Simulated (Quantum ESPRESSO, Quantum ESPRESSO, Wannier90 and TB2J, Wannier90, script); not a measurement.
## CoS2: a test of exchange couplings that could not be completed

Aim: exchange couplings of CoS2 from a Wannier model, and a test of them on the energies of other orders.

Program: Quantum ESPRESSO, Wannier90 and TB2J. Level of theory: PBE, plane waves, collinear spins. Results are calculated unless marked as measured.

## 1. Set-up

The structure is trigonal, space group R-3m (No. 166). Conventional cell: a = 3.210 Å, b = 3.210 Å, c = 21.300 Å, α = 90.00°, β = 90.00°, γ = 120.00°. Nearest to Co lie 6 S at 2.25 Å. Nearest to S lie 3 Co at 2.25 Å. Farther neighbours and most contacts between anions are not listed.

Coordinates:

```cif
data_structure
_symmetry_space_group_name_H-M 'P 1'
_symmetry_Int_Tables_number 1
_cell_length_a 7.3380
_cell_length_b 7.3380
_cell_length_c 7.3380
_cell_angle_alpha 25.266
_cell_angle_beta 25.266
_cell_angle_gamma 25.266
_cell_volume 63.35
loop_
_atom_site_label
_atom_site_type_symbol
_atom_site_fract_x
_atom_site_fract_y
_atom_site_fract_z
_atom_site_occupancy
Co1 Co 0.00000 0.00000 0.00000 1
S2 S 0.60707 0.60707 0.60707 1
S3 S 0.39293 0.39293 0.39293 1
```

The cell is taken from the Materials Project. The cell comes from a database of computed structures and need not be a phase that has been made.

## 2. The magnetic state

Isotropic couplings come from the two spin channels of a collinear state, so this run has no spin–orbit coupling. It also sets the energy scale for the windows.

Starting order: parallel moments.

scf.in

```
&control
  calculation = 'scf', prefix = 'w', outdir = './tmp', pseudo_dir = './pseudo'
/
&system
  ibrav = 0, nat = 3, ntyp = 2
  ecutwfc = 82
  occupations = 'smearing', smearing = 'fd', degauss = 0.003675
  nbnd = 21
  nspin = 2
  starting_magnetization(1) = 0.265
/
&electrons
  conv_thr = 1e-09, mixing_beta = 0.7, mixing_mode = 'plain', electron_maxstep = 100
/
CELL_PARAMETERS angstrom
 1.60486305 0.92656812 7.10012560
 -1.60486305 0.92656812 7.10012560
 0.00000000 -1.85313623 7.10012560
ATOMIC_SPECIES
 Co 1.0 Co.upf
 S 1.0 S.upf
ATOMIC_POSITIONS crystal
 Co 0.00000000 0.00000000 0.00000000
 S 0.60707300 0.60707300 0.60707300
 S 0.39292700 0.39292700 0.39292700
K_POINTS automatic
 10 10 10 0 0 0
```

Run with:

```sh
OMP_NUM_THREADS=1 mpirun -n 4 pw.x -nk 4 -in scf.in > scf.out
```

Output:

```text
[excerpt: banner, timings and solver notes left out]
Program PWSCF v.7.5 starts
     bravais-lattice index     =            0
     lattice parameter (alat)  =      13.8668  a.u.
     unit-cell volume          =     427.4932 (a.u.)^3
     number of atoms/cell      =            3
     number of atomic types    =            2
     number of electrons       =        29.00
     number of Kohn-Sham states=           21
     kinetic-energy cutoff     =      82.0000  Ry
     charge density cutoff     =     328.0000  Ry
     scf convergence threshold =      1.0E-09
     mixing beta               =       0.7000
     number of iterations used =            8  plain     mixing
     Exchange-correlation= PBE
                           (   1   4   3   4   0   0   0)
     celldm(1)=  13.866766  celldm(2)=   0.000000  celldm(3)=   0.000000
     celldm(4)=   0.000000  celldm(5)=   0.000000  celldm(6)=   0.000000
     crystal axes: (cart. coord. in units of alat)
               a(1) = (   0.218706   0.126270   0.967586 )
               a(2) = (  -0.218706   0.126270   0.967586 )
               a(3) = (   0.000000  -0.252541   0.967586 )
     reciprocal axes: (cart. coord. in units 2 pi/alat)
               b(1) = (  2.286169  1.319920  0.344500 )
               b(2) = ( -2.286169  1.319920  0.344500 )
               b(3) = (  0.000000 -2.639841  0.344500 )
     PseudoPot. # 1 for Co read from file:
     ./pseudo/Co.upf
     Pseudo is Norm-conserving + core correction, Zval = 17.0
     Generated using ONCVPSP code by D. R. Hamann
     PseudoPot. # 2 for S  read from file:
     ./pseudo/S.upf
     Pseudo is Norm-conserving + core correction, Zval =  6.0
     Generated using ONCVPSP code by D. R. Hamann
     atomic species   valence    mass     pseudopotential
     Co               17.00     1.00000     Co( 1.00)
     S                 6.00     1.00000     S ( 1.00)
     Starting magnetic structure
     atomic species   magnetization
     Co              0.265
     S               0.000
     12 Sym. Ops., with inversion, found
   Cartesian axes
     site n.     atom                  positions (alat units)
         1        Co     tau(   1) = (   0.0000000   0.0000000   0.0000000  )
         2        S      tau(   2) = (   0.0000000   0.0000000   1.7621866  )
         3        S      tau(   3) = (   0.0000000   0.0000000   1.1405724  )
[... cut ...]
     estimated scf accuracy    <       0.00000014 Ry
     total magnetization       =     0.39 Bohr mag/cell
     absolute magnetization    =     0.40 Bohr mag/cell
     iteration # 12     ecut=    82.00 Ry     beta= 0.70
     total energy              =    -350.27066904 Ry
     estimated scf accuracy    <          9.1E-09 Ry
     total magnetization       =     0.39 Bohr mag/cell
     absolute magnetization    =     0.39 Bohr mag/cell
     iteration # 13     ecut=    82.00 Ry     beta= 0.70
     total energy              =    -350.27066910 Ry
     estimated scf accuracy    <          9.3E-09 Ry
     total magnetization       =     0.38 Bohr mag/cell
     absolute magnetization    =     0.39 Bohr mag/cell
     iteration # 14     ecut=    82.00 Ry     beta= 0.70
     Magnetic moment per site  (integrated on atomic sphere of radius R)
     atom   1 (R=0.126)  charge= 15.0942  magn=  0.2865
     atom   2 (R=0.126)  charge=  3.6020  magn=  0.0286
     atom   3 (R=0.126)  charge=  3.6020  magn=  0.0286
     End of self-consistent calculation
     Number of k-points >= 100: set verbosity='high' to print the bands.
     the Fermi energy is     5.5901 ev
!    total energy              =    -350.27066910 Ry
     estimated scf accuracy    <          6.3E-10 Ry
     smearing contrib. (-TS)   =      -0.00200706 Ry
     internal energy E=F+TS    =    -350.26866204 Ry
     The total energy is F=E-TS. E is the sum of the following terms:
     one-electron contribution =    -397.49238832 Ry
     hartree contribution      =     208.38480589 Ry
     xc contribution           =     -68.68678460 Ry
     ewald contribution        =     -92.47429500 Ry
     total magnetization       =     0.38 Bohr mag/cell
     absolute magnetization    =     0.39 Bohr mag/cell
     convergence has been achieved in  14 iterations
     XML data file, charge density, pseudopotentials, collected wavefunctions
     Called by init_run:
     Called by electrons:
     Called by c_bands:
     Called by *egterg:
     Called by h_psi:
                                        0.00s GPU  (    3325 calls)
     General routines
     Parallel routines
=------------------------------------------------------------------------------=
   JOB DONE.
=------------------------------------------------------------------------------=
=------------------------------------------------------------------------------=
   JOB DONE.
=------------------------------------------------------------------------------=
```

Elapsed: 11 min, on 4 MPI ranks of Arm Neoverse V1, shared host; 44 min of CPU time.

This step gave:

```
Fermi energy           : 5.590 eV
magnetization          : 0.38 μB
absolute magnetization : 0.39 μB
```

Spin moment in the sphere by atom:

| atom | spin moment in the sphere (μB) |
| --- | --- |
| Co1 | 0.286 |
| S2 | 0.029 |
| S3 | 0.029 |

The largest moment ends at 0.29 μB, far under the largest typed one.

## 3. States on the Wannier mesh

This interface needs every point of a uniform mesh, without symmetry, and many empty states for the outer window.

nscf.in

```
&control
  calculation = 'nscf', prefix = 'w', outdir = './tmp', pseudo_dir = './pseudo', verbosity = 'low'
/
&system
  ibrav = 0, nat = 3, ntyp = 2
  ecutwfc = 82
  occupations = 'smearing', smearing = 'fd', degauss = 0.003675
  nbnd = 27
  nspin = 2
  starting_magnetization(1) = 0.265
  nosym = .true., noinv = .true.
/
&electrons
  conv_thr = 1e-09, mixing_beta = 0.7, mixing_mode = 'plain', electron_maxstep = 100, diago_full_acc = .true.
/
CELL_PARAMETERS angstrom
 1.60486305 0.92656812 7.10012560
 -1.60486305 0.92656812 7.10012560
 0.00000000 -1.85313623 7.10012560
ATOMIC_SPECIES
 Co 1.0 Co.upf
 S 1.0 S.upf
ATOMIC_POSITIONS crystal
 Co 0.00000000 0.00000000 0.00000000
 S 0.60707300 0.60707300 0.60707300
 S 0.39292700 0.39292700 0.39292700
K_POINTS crystal
125
 0.0000000000 0.0000000000 0.0000000000 0.00800000
 0.0000000000 0.0000000000 0.2000000000 0.00800000
 0.0000000000 0.0000000000 0.4000000000 0.00800000
 ... (the rest of the uniform mesh)
```

Run with:

```sh
OMP_NUM_THREADS=1 mpirun -n 4 pw.x -nk 4 -in nscf.in > nscf.out
```

Output:

```text
[excerpt: banner, timings and solver notes left out]
[banner, memory and clock lines left out]
     bravais-lattice index     =            0
     lattice parameter (alat)  =      13.8668  a.u.
     unit-cell volume          =     427.4932 (a.u.)^3
     number of atoms/cell      =            3
     number of atomic types    =            2
     number of electrons       =        29.00
     number of Kohn-Sham states=           27
     kinetic-energy cutoff     =      82.0000  Ry
     charge density cutoff     =     328.0000  Ry
[...]
The potential is recalculated from file :
     ./tmp/w.save/charge-density
     Starting wfcs are   18 randomized atomic wfcs +    9 random wfcs
     Band Structure Calculation
     c_bands:  1 eigenvalues not converged
     End of band structure calculation
     Number of k-points >= 100: set verbosity='high' to print the bands.
     the Fermi energy is     5.6331 ev
     (compare with:     5.5901 eV, computed in scf)
     XML data file, pseudopotentials, collected wavefunctions
                                        0.00s GPU  (    3668 calls)
                                        0.00s GPU  (    3668 calls)
```

It took 11 min on 4 MPI ranks.

## 4. The interface to Wannier90, spin up

Overlaps and projections are written for Wannier90; the same call with spin_component = 'down' serves the other channel.

pw2wan.in

```
&inputpp
  outdir = './tmp', prefix = 'w', seedname = 'w_up'
  write_mmn = .true., write_amn = .true., spin_component = 'up'
/
```

Run with:

```sh
OMP_NUM_THREADS=1 mpirun -n 4 pw2wannier90.x -in pw2wan.in > pw2wannier90_up.out
```

Output:

```text
[excerpt: banner, timings and solver notes left out]
[banner, memory and clock lines left out]
     Reading nscf_save data
     ./tmp/w.save/
     IMPORTANT: XC functional enforced from input :
     Exchange-correlation= PBE
                           (   1   4   3   4   0   0   0)
     Any further DFT definition will be discarded
     Please, verify this is what you really want
     Reading collected, re-writing distributed wavefunctions
      Spin CASE ( up )
  Wannier mode is: standalone
  -----------------
  *** Reading nnkp
  -----------------
[...]
[... cut ...]
   -0.000000    0.000000    1.140581  1  2  1    1.000000
   -0.000000    0.000000    1.140581  1  3  1    1.000000
  Reading data about k-point neighbours
  All neighbours are found
  Opening pp-files
  *** Compute  A projections
  Number of local k points =      250
  AMN calculated
  ---------------
  *** Compute  M
  ---------------
  Number of local k points =      250
  MMN calculated
  *** Orbital terms are not computed
  *** SHC terms are not computed
  ----------------
  *** Write bands
  ----------------
  *** Plot info is not printed
  *** Parity info is not printed
  ------------
  *** Stop pp
  ------------
     Internal routines:
     Internal routines:
```

Run time: 45 s. Hardware: 4 MPI ranks.

## 5. Wannier90, spin up

The subspace is chosen for smoothness across the zone with the frozen states kept; with no localisation steps the functions are the projections of the trial orbitals on that subspace.

w_up.win

```
num_wann = 14
num_bands = 23
exclude_bands = 1-4
dis_win_max = 18.49
dis_froz_max = 8.59
dis_num_iter = 100
dis_conv_tol = 1e-7
dis_mix_ratio = 0.8
num_iter = 0
conv_tol = 1e-6
conv_window = 4
num_print_cycles = 50
guiding_centres = true
write_hr = true
write_xyz = true
begin projections
f=0.000000,0.000000,0.000000:s;d
f=0.607073,0.607073,0.607073:s;p
f=0.392927,0.392927,0.392927:s;p
end projections
begin unit_cell_cart
ang
 1.60486305 0.92656812 7.10012560
 -1.60486305 0.92656812 7.10012560
 0.00000000 -1.85313623 7.10012560
end unit_cell_cart
begin atoms_frac
Co 0.00000000 0.00000000 0.00000000
S 0.60707300 0.60707300 0.60707300
S 0.39292700 0.39292700 0.39292700
end atoms_frac
mp_grid = 5 5 5
begin kpoints
 0.0000000000 0.0000000000 0.0000000000
 0.0000000000 0.0000000000 0.2000000000
 0.0000000000 0.0000000000 0.4000000000
 ... (the rest of the uniform mesh)
end kpoints
```

Run with:

```sh
OMP_NUM_THREADS=1 mpirun -n 4 wannier90.x w_up > wannier90_up.out
```

Output:

```text
[excerpt: banners, tables of k-points and intermediate centres left out]
                                    SYSTEM
                                    ------
                              Lattice Vectors (Ang)
                    a_1     1.604863   0.926568   7.100126
                    a_2    -1.604863   0.926568   7.100126
                    a_3     0.000000  -1.853136   7.100126
                   Unit Cell Volume:      63.34796  (Ang^3)
                        Reciprocal-Space Vectors (Ang^-1)
                    b_1     1.957546   1.130189   0.294980
[...]
 All done: wannier90 exiting
```

Wannier90's subspace iteration was stopped at its cap, which is common practice; the check of the interpolation is the first test of the model.

Numbers from this step:

```
gauge-invariant spread : 13.88 Å²
diagonal spread        : 0.01442 Å²
off-diagonal spread    : 5.444 Å²
total spread           : 19.34 Å²
```

Interpolated by postw90 (geninterp) along a path through the zone, the model misses the run's bands near the Fermi energy by 25 meV r.m.s. (105 meV at most).

[end of part 1 of 2]

[Logs and program files are shortened in this print: banners, set-up blocks, solver, clock and traceback lines can be left out without a mark of their own.]

[Logs are printed without paths, hosts, clocks, repeated set-up lines and the standing remarks that a program may print on its own settings, such as how far it seeks lower states.]

[Hosts, paths, dates, database ids (printed as entryN), source tags and the programs' standing remarks are cut or masked in the printed files.]

[Where a cell is said to come from a database of computed structures, the database is the Materials Project.]

[Lattice constants of own cells that a recipe calls measured were typed without a cited source.]
